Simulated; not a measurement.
# MnPd: which magnetic order is lowest

Does MnPd prefer parallel or opposed moments?

Program: an electronic-structure code. Level of theory: PBEsol; plane-wave spin-polarised DFT, collinear, default PAW files, self-consistent single point. Results are calculated unless marked as measured.

## (1) The starting structure

Symmetry: P4/mmm, No. 123, tetragonal system. The conventional cell has a = 2.877 Å, b = 2.877 Å, c = 3.585 Å, α = 90.00°, β = 90.00°, γ = 90.00°. Nearest to Mn lie 8 Pd at 2.71 Å and 4 Mn at 2.88 Å. Pd has 8 Mn at 2.71 Å and 4 Pd at 2.88 Å nearest. Farther neighbours are not listed.

## (2) Start 1: ferro +

The density is converged from the given moments; the state reached depends on that start.

All moments start parallel, the simplest order.

File input.yaml:

```yaml
crystal:
  lattice:
    - [2.877, 0.0, 0.0]
    - [0.0, 2.877, 0.0]
    - [0.0, 0.0, 3.585]
  atoms:
    - { symbol: Mn, position: [0.0, 0.0, 0.0], spin: 3.5 }
    - { symbol: Pd, position: [0.5, 0.5, 0.5] }
magnetization:
  spin_polarized: true
kpoints:
  mp_grid: { grid: [14, 14, 10] }
hamiltonian:
  xc: pbesol
scf:
  occupations: { method: fermi_dirac, width: 0.1 }
  lower_state_search: "off"
checkpoint:
  write: ground.run
  compress: false
  write_wavefunctions: false
  write_every: 100000
```

On the command line:

```console
$ dft run input.yaml --threads 4 --pin off --max-ram 8192MiB --backend cpu --events-out ev --progress --plain --runs-dir out
```

Numbers of over 12 decimals in the logs are rounded to 6 here.

The program printed:

```text
Engine: dft, aarch64-unknown-linux-gnu
Pseudopotentials: kind: paw
Pseudopotential: Mn, paw, valence charge 15, recommended cutoff 420 eV (normal), Mn.paw
Pseudopotential: Pd, paw, valence charge 18, recommended cutoff 420 eV (normal), Pd.paw
Functional definition: PBEsol
  exchange = pbesol_x
  correlation = pbesol_c
Crystal: 2 atoms, lattice volume = 29.674 Å³
Basis set: ecut = 420 eV, 575 PW (Γ)
Bands: 23, of which v1, the nominal top of the filled ones, is band 17 counted from 1 (16 counted from 0)
Symmetry: 16 space group operations
Space group: P4/mmm (ITA 123), of the structure as read, at distance tolerance 3.1e-5 Å
Magnetic group: BNS 123.339 (UNI 999), of the structure as read, at distance tolerance 3.1e-5 Å
k-points: 216 of 1960
Non-local potential: Mn, projectors of the file, l = 0: 3, l = 1: 2, l = 2: 3, l = 3: 1
Non-local potential: Pd, projectors of the file, l = 0: 2, l = 1: 2, l = 2: 2, l = 3: 1
PAW form: soft (Blöchl's): semilocal exchange-correlation on the pseudo side does not see the compensation charge
PAW frozen core: Mn, regenerated for the run's functional, and the local potential with it (the file was generated under x = pbe(κ = 0.804, μ = 0.219515), c = pbe(β = 0.066725))
PAW frozen core: Pd, regenerated for the run's functional, and the local potential with it (the file was generated under x = pbe(κ = 0.804, μ = 0.219515), c = pbe(β = 0.066725))
PAW one-centre angular grid: Mn, 590 points (default); XC on 64 Gauss nodes
PAW one-centre angular grid: Pd, 590 points (default); XC on 64 Gauss nodes
Initial density: superposition of atomic densities (chi_scale 0.1, normalization cell)
Starting moments: Σ|m| = 3.5 μB on 1 of 2 sites
Initial wavefunctions: pseudopotential atomic-orbital guess
Functional: x = pbesol(κ = 0.804, μ = 0.123457), c = pbesol(β = 0.046)
SCF iter   1: F=—  HF=-10782.845448 eV  |F-HF|=—  |Δ(HF+E_count)|=         —  Δρ=3.47e-1 (↑1.99e-1 ↓3.47e-1)  dr2=1.23e2  dr2_m=3.27e0  M=1.576 μB ∫|m|=1.706 μB  β_m=0.30  ethr=3.10e-3  ⟨swp⟩=4.6  Hψ=37855  notcnv=0
preconditioner: auto → none  [metal: Δε(μ)=0.009 eV  Ē_g=8.382 eV  σ=0.100 eV  W_gap=0.02  n_scr=6 (ndim 8)  ℏωp=28.1 eV  f_vac=0.000  D(μ)=3.18/eV (n_scr^D=40)  sad-step TF]
SCF iter   2: F=—  HF=-10778.390228 eV  |F-HF|=—  |Δ(HF+E_count)|=    4.46e0  Δρ=1.97e-1 (↑1.97e-1 ↓1.08e-1)  dr2=2.43e1  dr2_m=5.96e-1  M=3.071 μB ∫|m|=3.100 μB  β_m=0.30  ethr=3.10e-3  ⟨swp⟩=4.0  Hψ=26730  notcnv=0  defer=56
SCF iter   3: F=—  HF=-10775.529360 eV  |F-HF|=—  |Δ(HF+E_count)|=    2.86e0  Δρ=6.44e-2 (↑4.39e-2 ↓6.44e-2)  dr2=1.41e0  dr2_m=4.71e-1  M=4.154 μB ∫|m|=4.176 μB  β_m=0.30  ethr=3.10e-3  ⟨swp⟩=3.5  Hψ=24986  notcnv=0  defer=119
SCF iter   4: F=—  HF=-10775.450227 eV  |F-HF|=—  |Δ(HF+E_count)|=   7.91e-2  Δρ=4.48e-2 (↑3.01e-2 ↓4.48e-2)  dr2=3.08e-1  dr2_m=3.13e-1  M=4.209 μB ∫|m|=4.240 μB  β_m=0.30  ethr=3.10e-3  ⟨swp⟩=2.1  Hψ=15567  notcnv=0  defer=79
SCF iter   5: F=—  HF=-10775.470301 eV  |F-HF|=—  |Δ(HF+E_count)|=   2.01e-2  Δρ=2.82e-2 (↑2.80e-2 ↓2.82e-2)  dr2=9.43e-3  dr2_m=2.10e-1  M=4.240 μB ∫|m|=4.280 μB  β_m=0.30  ethr=9.32e-4  ⟨swp⟩=2.8  Hψ=17460  notcnv=0  defer=77
Mixer restart at iter 5: flushing history
spin-set hold released at iteration 5 (the charge has settled, or the pull on large starting moments outlasts its swing): the magnetisation degrees of freedom join the quasi-Newton model from the next iteration; the mixer history was flushed
SCF iter   6: F=—  HF=-10775.493765 eV  |F-HF|=—  |Δ(HF+E_count)|=   2.35e-2  Δρ=2.31e-2 (↑2.09e-2 ↓2.31e-2)  dr2=1.28e-2  dr2_m=1.29e-1  M=4.273 μB ∫|m|=4.319 μB  β_m=0.65  ethr=2.86e-5  ⟨swp⟩=2.2  Hψ=15523  notcnv=0  defer=73
SCF iter   7: F=—  HF=-10775.792696 eV  |F-HF|=—  |Δ(HF+E_count)|=   2.99e-1  Δρ=4.70e-2 (↑3.34e-2 ↓4.70e-2)  dr2=2.55e0  dr2_m=2.18e-2  M=4.243 μB ∫|m|=4.317 μB  β_m=0.30  ethr=2.86e-5  ⟨swp⟩=3.1  Hψ=22703  notcnv=0  defer=74  recentre
SCF iter   8: F=—  HF=-10775.524957 eV  |F-HF|=—  |Δ(HF+E_count)|=   2.68e-1  Δρ=6.33e-3 (↑4.44e-3 ↓6.33e-3)  dr2=1.53e-3  dr2_m=7.82e-3  M=4.327 μB ∫|m|=4.392 μB  β_m=0.34  ethr=2.86e-5  ⟨swp⟩=2.8  Hψ=23653  notcnv=0  defer=73
SCF iter   9: F=—  HF=-10775.526917 eV  |F-HF|=—  |Δ(HF+E_count)|=   1.96e-3  Δρ=8.83e-4 (↑5.83e-4 ↓8.83e-4)  dr2=1.18e-4  dr2_m=9.92e-5  M=4.344 μB ∫|m|=4.416 μB  β_m=0.59  ethr=4.65e-6  ⟨swp⟩=2.0  Hψ=13566  notcnv=0  defer=72
SCF iter  10: F=—  HF=-10775.526992 eV  |F-HF|=—  |Δ(HF+E_count)|=   7.52e-5  Δρ=3.12e-4 (↑3.12e-4 ↓2.40e-4)  dr2=2.64e-5  dr2_m=1.17e-5  M=4.343 μB ∫|m|=4.416 μB  β_m=0.71  ethr=3.58e-7  ⟨swp⟩=2.2  Hψ=12711  notcnv=0  defer=72
SCF iter  11: F=—  HF=-10775.527008 eV  |F-HF|=—  |Δ(HF+E_count)|=   1.57e-5  Δρ=5.91e-5 (↑5.91e-5 ↓5.68e-5)  dr2=5.14e-6  dr2_m=1.57e-7  M=4.343 μB ∫|m|=4.417 μB  β_m=0.73  ethr=8.00e-8  ⟨swp⟩=2.1  Hψ=16021  notcnv=0  defer=72
SCF iter  12: F=—  HF=-10775.527008 eV  |F-HF|=—  |Δ(HF+E_count)|=   3.41e-7  Δρ=1.85e-5 (↑1.07e-5 ↓1.85e-5)  dr2=2.71e-7  dr2_m=9.96e-9  M=4.343 μB ∫|m|=4.417 μB  β_m=0.73  ethr=1.56e-8  ⟨swp⟩=1.0  Hψ=9871  notcnv=0  defer=72
SCF iter  13: F=-10775.527008 eV  HF=-10775.527008 eV  |F-HF|=6.15e-10  |Δ(HF+E_count)|=   2.56e-8  Δρ=2.44e-6 (↑1.82e-6 ↓2.44e-6)  dr2=4.20e-10  dr2_m=1.19e-9  M=4.343 μB ∫|m|=4.417 μB  ethr=3.03e-10  ⟨swp⟩=2.0  Hψ=18819  notcnv=0
SCF 1 converged in 13 iterations: F = -10775.527008 eV  dr2 = 4.20e-10
  greatest PAW one-centre occupation: 1.002 electrons in one spin orbital (limit 2), on the Mn atom at site 0 (counted from 0), in its partial waves of l = 1
SCF converged after 13 iterations
Magnetization: 4.3429 μB (18.6715 up, 14.3285 down)
Absolute magnetization: 4.4171 μB (∫|ρ↑−ρ↓|, with the PAW one-centre terms)
Spin contamination: 0.0873 ħ² per cell (⟨S²⟩ above its minimum at these occupations)
Per-site moments (μB) at R_I (Å): [(3.862947, 1.118447), (0.357978, 1.118447)]
Free energy (F): -10775.527008 eV
Harris-Foulkes:  -10775.527008 eV  (|F-HF|=6.15e-10)
Internal energy: -10775.494281 eV  (E = F + TS)
E sigma→0 (E₀):  -10775.510644 eV
Entropy (-TS):   -0.032727 eV (-16.363 meV/atom)
Fermi energy:    17.285604 eV
--- Per-component energies (eV) ---
  E_band       = -394.521763
  E_kinetic    = 813.796133
  E_local      = -3694.572068  (includes V_loc(G=0)·N_el)
  E_nonlocal   = 468.051915
  E_hartree    = 1502.449092
  E_xc         = -279.111799
  E_vxc        = -354.327530  (∫ρ·V_xc dr)
  E_paw        = -4958.691597  (= ΣΔE_a)
  E_vpaw       = -632.369036  (= ΣTr[D̂ρ^β])
  E_aug_tail   = 0.000193  (compensation charges beyond the density's cutoff)
  E_ewald      = -4627.888324
  E_core_change = 0.472174  (= ΣΔE_core)
  E_smearing   = -0.032727  (= −TS)
  E_closure    = -0.000000  (closes the sum)
  Σ components = -10775.527008   (vs F -10775.527008, Δ=0.00e0)
```

Wall time 5.4 s (4 threads of Arm Neoverse V1, shared host); peak memory 0.47 GiB.

Site moment by atom:

```
atom  site moment (μB)
 Mn1              3.86
 Pd2              0.36
```

The run ends ferromagnetic, with moments up to 3.86 μB.

## (3) Order 2, typed as antiferro q=(1/2,1/2,1/2) +−

Wavevectors q are in fractions of the reciprocal vectors of the first cell as typed.

Now an order with opposed moments, at the same cutoff and smearing.

This order needs a doubled cell of 4 atoms.

input.yaml, the sections that differ from step 2:

```yaml
crystal:
  lattice:
    - [5.754, 0.0, 0.0]
    - [2.877, 2.877, 0.0]
    - [2.877, 0.0, 3.585]
  atoms:
    - { symbol: Mn, position: [0.0, 0.0, 0.0], spin: 3.5 }
    - { symbol: Mn, position: [0.5, 0.0, 0.0], spin: -3.5 }
    - { symbol: Pd, position: [0.75, 0.5, 0.5] }
    - { symbol: Pd, position: [0.25, 0.5, 0.5] }
kpoints:
  mp_grid: { grid: [13, 13, 13] }
# magnetization, hamiltonian, scf, checkpoint: as in step 2
```

The program printed:

```text
[...]
Crystal: 4 atoms, lattice volume = 59.347 Å³
Basis set: ecut = 420 eV, 1175 PW (Γ)
Bands: 44, of which v1, the nominal top of the filled ones, is band 33 counted from 1 (32 counted from 0)
Symmetry: 16 space group operations
[...]
k-points: 196 of 2197
[...]
Starting moments: Σ|m| = 7 μB on 2 of 4 sites
Starting magnetic order: antiferromagnet; a translation exchanges its spin sublattices: spin-degenerate at every k-point
[...]
SCF iter   1: F=—  HF=-21565.523022 eV  |F-HF|=—  |Δ(HF+E_count)|=         —  Δρ=2.81e-1 (↑2.81e-1 ↓2.81e-1)  dr2=2.44e2  dr2_m=6.22e0  M=0.000 μB ∫|m|=3.359 μB  β_m=0.30  ethr=3.10e-3  ⟨swp⟩=5.2  Hψ=27347  notcnv=0  defer=117
[...]
spin=Collinear: Kerker preconditioning applied to the charge; magnetization (m = ρ↑ − ρ↓) channel mixes plain (no charge-response kernel on spin).
SCF iter   2: F=—  HF=-21557.429648 eV  |F-HF|=—  |Δ(HF+E_count)|=    8.09e0  Δρ=1.56e-1 (↑1.56e-1 ↓1.56e-1)  dr2=4.68e1  dr2_m=1.04e0  M=0.000 μB ∫|m|=6.091 μB  β_m=0.30  ethr=3.10e-3  ⟨swp⟩=4.0  Hψ=22267  notcnv=0  defer=235
[...]
SCF iter  12: F=-21551.410052 eV  HF=-21551.410052 eV  |F-HF|=6.76e-8  |Δ(HF+E_count)|=   3.31e-8  Δρ=5.72e-6 (↑5.72e-6 ↓5.72e-6)  dr2=7.72e-8  dr2_m=2.20e-9  M=0.000 μB ∫|m|=8.041 μB  ethr=1.52e-10  ⟨swp⟩=2.7  Hψ=18226  notcnv=0
SCF 1 converged in 12 iterations: F = -21551.410052 eV  dr2 = 7.72e-8
[...]
SCF converged after 12 iterations
Magnetization: 0.0000 μB (33.0000 up, 33.0000 down)
Absolute magnetization: 8.0667 μB (∫|ρ↑−ρ↓|, with the PAW one-centre terms)
[...]
Per-site moments (μB) at R_I (Å): [(3.796548, 1.118447), (-3.796548, 1.118447), (-8.901014531894279e-18, 1.118447), (8.901014531894212e-18, 1.118447)]
Free energy (F): -21551.410052 eV
[...]
Internal energy: -21551.354222 eV  (E = F + TS)
E sigma→0 (E₀):  -21551.382137 eV
Entropy (-TS):   -0.055830 eV (-13.957 meV/atom)
Fermi energy:    17.228051 eV
[...]
```

Wall time 7.5 s (4 threads); peak memory 0.81 GiB.

Site moment by atom:

```
atom  site moment (μB)
 Mn1              3.80
 Mn2             -3.80
 Pd3              0.00
 Pd4              0.00
```

The run ends antiferromagnetic, with moments up to 3.80 μB, 89.0 meV an atom below the first run in free energy.

## (4) Run 3 (antiferro q=(1/2,1/2,0) +−)

The density is converged from the given moments; the state reached depends on that start.

The cell is doubled to 4 atoms to hold this order.

This run holds the same structure in another cell (c 4.597 → 3.585 Å, α 63.7 → 90.0°, β 51.3 → 90.0°).

input.yaml, the sections that differ from step 3:

```yaml
crystal:
  lattice:
    - [5.754, 0.0, 0.0]
    - [2.877, 2.877, 0.0]
    - [0.0, 0.0, 3.585]
  atoms:
    - { symbol: Mn, position: [0.0, 0.0, 0.0], spin: 3.5 }
    - { symbol: Mn, position: [0.5, 0.0, 0.0], spin: -3.5 }
    - { symbol: Pd, position: [0.0, 0.5, 0.5] }
    - { symbol: Pd, position: [0.5, 0.5, 0.5] }
kpoints:
  mp_grid: { grid: [7, 14, 10] }
# magnetization, hamiltonian, scf, checkpoint: as in step 3
```

The program printed:

```text
[...]
Crystal: 4 atoms, lattice volume = 59.347 Å³
Basis set: ecut = 420 eV, 1163 PW (Γ)
Bands: 44, of which v1, the nominal top of the filled ones, is band 33 counted from 1 (32 counted from 0)
Symmetry: 16 space group operations
[...]
k-points: 120 of 980
[...]
Starting moments: Σ|m| = 7 μB on 2 of 4 sites
[...]
Absolute magnetization: 8.1505 μB (∫|ρ↑−ρ↓|, with the PAW one-centre terms)
[...]
Per-site moments (μB) at R_I (Å): [(3.812965, 1.118447), (-3.812965, 1.118447), (1.91537538425601e-16, 1.118447), (-5.558816751780605e-17, 1.118447)]
Free energy (F): -21551.600674 eV
[...]
Internal energy: -21551.568764 eV  (E = F + TS)
E sigma→0 (E₀):  -21551.584719 eV
Entropy (-TS):   -0.031910 eV (-7.978 meV/atom)
Fermi energy:    17.655596 eV
[...]
[key lines of the parts left out:]
SCF converged after 11 iterations
Magnetization: 0.0000 μB (33.0000 up, 33.0000 down)
```

Wall time 5.8 s (4 threads); peak memory 0.63 GiB; 20 s of CPU time.

Site moment by atom:

```
atom  site moment (μB)
 Mn1              3.81
 Mn2             -3.81
 Pd3              0.00
 Pd4              0.00
```

The run ends antiferromagnetic, with moments up to 3.81 μB, 137 meV an atom below the first run in free energy.

## (5) Run 4 (antiferro q=(0,1/2,1/2) +−)

This order needs a doubled cell of 4 atoms.

This run holds the same structure in another cell (a 5.754 → 2.877 Å, b 4.069 → 5.754 Å, c 3.585 → 4.597 Å, α 90.0 → 51.3°, γ 45.0 → 90.0°).

input.yaml, the sections that differ from step 4:

```yaml
crystal:
  lattice:
    - [2.877, 0.0, 0.0]
    - [0.0, 5.754, 0.0]
    - [0.0, 2.877, 3.585]
  atoms:
    - { symbol: Mn, position: [0.0, 0.0, 0.0], spin: 3.5 }
    - { symbol: Mn, position: [0.0, 0.5, 0.0], spin: -3.5 }
    - { symbol: Pd, position: [0.5, 0.0, 0.5] }
    - { symbol: Pd, position: [0.5, 0.5, 0.5] }
kpoints:
  mp_grid: { grid: [13, 10, 10] }
# magnetization, hamiltonian, scf, checkpoint: as in step 4
```

The program printed:

```text
[...]
Crystal: 4 atoms, lattice volume = 59.347 Å³
Basis set: ecut = 420 eV, 1155 PW (Γ)
Bands: 44, of which v1, the nominal top of the filled ones, is band 33 counted from 1 (32 counted from 0)
Symmetry: 8 space group operations
[...]
k-points: 217 of 1300
[...]
Starting moments: Σ|m| = 7 μB on 2 of 4 sites
[...]
Absolute magnetization: 8.2128 μB (∫|ρ↑−ρ↓|, with the PAW one-centre terms)
[...]
Per-site moments (μB) at R_I (Å): [(3.827776, 1.118447), (-3.827776, 1.118447), (-1.225418063769374e-16, 1.118447), (-2.4769189408471604e-16, 1.118447)]
Free energy (F): -21551.099963 eV
[...]
Internal energy: -21551.009276 eV  (E = F + TS)
E sigma→0 (E₀):  -21551.054619 eV
Entropy (-TS):   -0.090686 eV (-22.672 meV/atom)
Fermi energy:    17.403662 eV
[...]
[key lines of the parts left out:]
SCF converged after 12 iterations
Magnetization: 0.0000 μB (33.0000 up, 33.0000 down)
```

Wall time 9.3 s (4 threads); peak memory 0.84 GiB; 36 s of CPU time.

The run ends antiferromagnetic, with moments up to 3.83 μB, 11.5 meV an atom below the first run in free energy.

(Continued in part 2 of 2.)

[Logs and program files are shortened in this print: banners, set-up blocks, solver, clock and traceback lines can be left out without a mark of their own.]

[Logs are printed without paths, hosts, clocks, repeated set-up lines and the standing remarks that a program may print on its own settings, such as how far it seeks lower states.]

[Hosts, paths, dates, database ids (printed as entryN), source tags and the programs' standing remarks are cut or masked in the printed files.]

[Where a cell is said to come from a database of computed structures, the database is the Materials Project.]
